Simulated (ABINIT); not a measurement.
# Ta (Im-3m): phonons and their coupling to the electrons, part 2 of 2

Aim: phonons of metallic Ta (Im-3m) and how strongly they couple to the electrons.

ABINIT 10.8.3; DFT PBEsol, scalar-relativistic, plane waves, PseudoDojo norm-conserving pseudopotentials.

So far, electron-phonon coupling constant: step 10 (electron-phonon sums) 0.847. Also logarithmic mean frequency weighted by the coupling (K): step 10 159. The relaxed cell has a = 3.281 Å (conventional setting).

### 11. Electron-phonon sums (continued)

Couplings of single modes at the solved wavevectors; frequencies and widths converted from Hartree. Mode couplings:

| q (fractions) | mode | frequency (cm⁻¹) | lambda | linewidth (GHz) |
| --- | --- | --- | --- | --- |
| 0.25 0 0 | 1 | 63.2 | 0.3575 | 21.8 |
| 0.25 0 0 | 2 | 75.7 | 0.183 | 16 |
| 0.25 0 0 | 3 | 114.8 | 0.2866 | 57.63 |
| 0.5 0 0 | 1 | 94 | 0.2788 | 37.56 |
| 0.5 0 0 | 2 | 143.3 | 0.1349 | 42.27 |
| 0.5 0 0 | 3 | 146 | 0.5382 | 175 |
| 0.25 0.25 0 | 1 | 95 | 0.3069 | 42.22 |
| 0.25 0.25 0 | 2 | 106 | 0.3495 | 59.89 |
| 0.25 0.25 0 | 3 | 152.8 | 0.1669 | 59.46 |
| 0.25 0.25 0.25 | 1 | 126.8 | 0.4222 | 103.5 |
| 0.25 0.25 0.25 | 2 | 126.8 | 0.4222 | 103.5 |
| 0.25 0.25 0.25 | 3 | 126.8 | 0.4222 | 103.5 |
| -0.25 0.25 0.25 | 1 | 105.3 | 0.3671 | 62.09 |
| -0.25 0.25 0.25 | 2 | 105.3 | 0.3671 | 62.09 |
| -0.25 0.25 0.25 | 3 | 146 | 0.2552 | 82.98 |
| 0.5 0.5 0.25 | 1 | 116.8 | 0.4629 | 96.27 |
| 0.5 0.5 0.25 | 2 | 148.5 | 0.2549 | 85.69 |
| 0.5 0.5 0.25 | 3 | 156.6 | 0.0835 | 31.22 |
| 0.5 0.5 0.5 | 1 | 170.5 | 0.0685 | 30.34 |
| 0.5 0.5 0.5 | 2 | 170.5 | 0.0685 | 30.34 |
| 0.5 0.5 0.5 | 3 | 170.5 | 0.0685 | 30.34 |

ω_log is not in the output file: it is worked out here from the mode couplings with the weights of the stars. The run also writes an interpolated α²F; it is smeared by 3 meV, which distorts soft spectra, and is not used here.

λ sums to 0.84 on the q mesh, where the acoustic modes at Γ count as zero, against 0.85 by tetrahedra; the strongest single coupling, 0.54, is that of mode 3 at q = (0.5 0 0).

### 12. Coupling on the Fermi surface

The same sum with Gaussians of 0.27 eV shows how far λ hangs on the way of summing.

The input, eph.abi:

```
# electron-phonon driver
optdriver 7
eph_task 1
getwfk_filepath "nscfo_WFK"
getddb_filepath "all_DDB"
getdvdb_filepath "all_DVDB"
ddb_ngqpt 4 4 4
eph_intmeth 1
eph_fsmear 0.01
eph_fsewin 0.15
symdynmat 0
dipdip 0
dipquad 0
quadquad 0
ph_ngqpt 12 12 12
ph_nqshift 1
ph_qshift 0.0 0.0 0.0
ph_intmeth 1
ph_smear 3.0 meV
ph_ndivsm 8
ph_nqpath 6
ph_qpath 
    0.0 0.0 0.0
    0.5 -0.5 0.5
    0.0 0.0 0.5
    0.0 0.0 0.0
    0.25 0.25 0.25
    0.5 -0.5 0.5
prtphdos 0

# basis, mesh and filling
ecut 25.0
ngkpt 24 24 24
nshiftk 1
shiftk 0.0 0.0 0.0
istwfk *1
occopt 7
tsmear 0.01
nband 12
nstep 100
diemac 1000000.0
prtebands 0
prtgsr 0

# cell and atoms
acell 3*1.0 Angstrom
rprim 
    -1.64047182 1.64047182 1.64047182
    1.64047182 -1.64047182 1.64047182
    1.64047182 1.64047182 -1.64047182
ntypat 1
znucl 73
natom 1
typat 1
xred 
    0.0 0.0 0.0
pp_dirpath "./pseudo"
pseudos "Ta.upf"
```

Run with:

```bash
> OMP_NUM_THREADS=1 mpirun -n 8 abinit eph.abi > eph.log
```

It took 1.8 min on 8 MPI ranks of Arm Neoverse V1, shared host; 15 min of CPU time.

Read from the output:

```yaml
electron_phonon_coupling_constant: 0.8961
logarithmic_mean_frequency_weighted_by_the_coupling: 158.6 K
```

Couplings of single modes at the solved wavevectors; frequencies and widths converted from Hartree. Mode couplings:

| q (fractions) | mode | frequency (cm⁻¹) | lambda | linewidth (GHz) |
| --- | --- | --- | --- | --- |
| 0.25 0 0 | 1 | 63.2 | 0.3574 | 21.8 |
| 0.25 0 0 | 2 | 75.7 | 0.2207 | 19.3 |
| 0.25 0 0 | 3 | 114.8 | 0.2733 | 54.96 |
| 0.5 0 0 | 1 | 94 | 0.3573 | 48.13 |
| 0.5 0 0 | 2 | 143.3 | 0.1487 | 46.59 |
| 0.5 0 0 | 3 | 146 | 0.5392 | 175.3 |
| 0.25 0.25 0 | 1 | 95 | 0.3637 | 50.05 |
| 0.25 0.25 0 | 2 | 106 | 0.3777 | 64.72 |
| 0.25 0.25 0 | 3 | 152.8 | 0.2042 | 72.74 |
| 0.25 0.25 0.25 | 1 | 126.8 | 0.44 | 107.9 |
| 0.25 0.25 0.25 | 2 | 126.8 | 0.44 | 107.9 |
| 0.25 0.25 0.25 | 3 | 126.8 | 0.44 | 107.9 |
| -0.25 0.25 0.25 | 1 | 105.3 | 0.3372 | 57.03 |
| -0.25 0.25 0.25 | 2 | 105.3 | 0.3372 | 57.03 |
| -0.25 0.25 0.25 | 3 | 146 | 0.2353 | 76.53 |
| 0.5 0.5 0.25 | 1 | 116.8 | 0.4091 | 85.08 |
| 0.5 0.5 0.25 | 2 | 148.5 | 0.3069 | 103.2 |
| 0.5 0.5 0.25 | 3 | 156.6 | 0.0941 | 35.17 |
| 0.5 0.5 0.5 | 1 | 170.5 | 0.117 | 51.86 |
| 0.5 0.5 0.5 | 2 | 170.5 | 0.117 | 51.86 |
| 0.5 0.5 0.5 | 3 | 170.5 | 0.117 | 51.86 |

ω_log is not in the output file: it is worked out here from the mode couplings with the weights of the stars. The run also writes an interpolated α²F; it is smeared by 3 meV, which distorts soft spectra, and is not used here.

λ sums to 0.90 on the q mesh, where the acoustic modes at Γ count as zero, against 0.85 by tetrahedra; the strongest single coupling, 0.54, is that of mode 3 at q = (0.5 0 0).

### 13. The ways of summing compared

On a dense enough mesh, tetrahedra and narrow Gaussians give the same coupling.

λ by way of summing:

| Fermi-surface sums | lambda (q mesh) | ω_log (K) | CPU time (s) |
| --- | --- | --- | --- |
| tetrahedra | 0.8466 | 159.1 | 587.7 |
| Gaussian 0.005 Ha | 0.8388 | 158.4 | 900.2 |
| Gaussian 0.01 Ha | 0.8961 | 158.6 | 887 |

On the q mesh λ spans 0.84 to 0.90, so the totals agree within 7 %; the q mesh is not tested by this.

### 14. An estimate of Tc

The McMillan formula in Allen and Dynes' form turns λ and ω_log into an estimate; the Coulomb term μ* isn't computed, so a range is typed.

From lambda and omega_log of the tetrahedron sum on the q mesh; mu* is typed. Tc by μ*:

| mu* | Tc (K) |
| --- | --- |
| 0.1 | 8.33 |
| 0.13 | 6.86 |
| 0.16 | 5.48 |

With λ = 0.85 (the sum on the mesh) the estimate falls from 8.3 to 5.5 K over the range of μ*; Tc hangs exponentially on λ, whose q mesh was not tested.

### 15. Summary of results

```json
{"space group after relaxation": "Im-3m", "volume per atom": "17.7 Å³", "q mesh": "4×4×4", "lowest mode on the q mesh (acoustic ones at the zone centre apart)": "63.3 cm⁻¹", "zero-point energy per atom": "21.6 meV", "heat capacity at 300 K": "24.3 J/(mol atoms K)", "vibrational entropy at 300 K": "41.1 J/(mol atoms K)", "electron-phonon coupling constant": "0.847", "logarithmic mean frequency weighted by the coupling": "159.1 K", "density of states at the Fermi level": "1.31 states/eV/cell", "imaginary modes on the q mesh": "none"}
```

The electron-phonon coupling of Ta (Im-3m) is intermediate, λ = 0.85 with ω_log = 159 K, which gives an estimated Tc of 6.9 K at μ* = 0.13; the meshes were not tested. Ta (Im-3m) is dynamically stable on the 4×4×4 mesh; its spectrum reaches 170 cm⁻¹. The base run prints -0.57 GPa, mostly the error of a finite basis; the relaxation, with a smoothed and higher cutoff, had brought the cell to rest. These are harmonic frequencies at zero temperature: anharmonic shifts and linewidths and thermal expansion are left out. Spin-orbit coupling is left out, which can matter for the heavy elements here. In a metal the frequencies hang on the k mesh and the smearing, most of all near Kohn anomalies.

[Host names and launcher messages were left out of these logs when they were recorded.]

[Logs are printed without paths, hosts, clocks, repeated set-up lines and the standing remarks that a program may print on its own settings, such as how far it seeks lower states.]

[Hosts, paths, dates, database ids (printed as entryN), source tags and the programs' standing remarks are cut or masked in the printed files.]
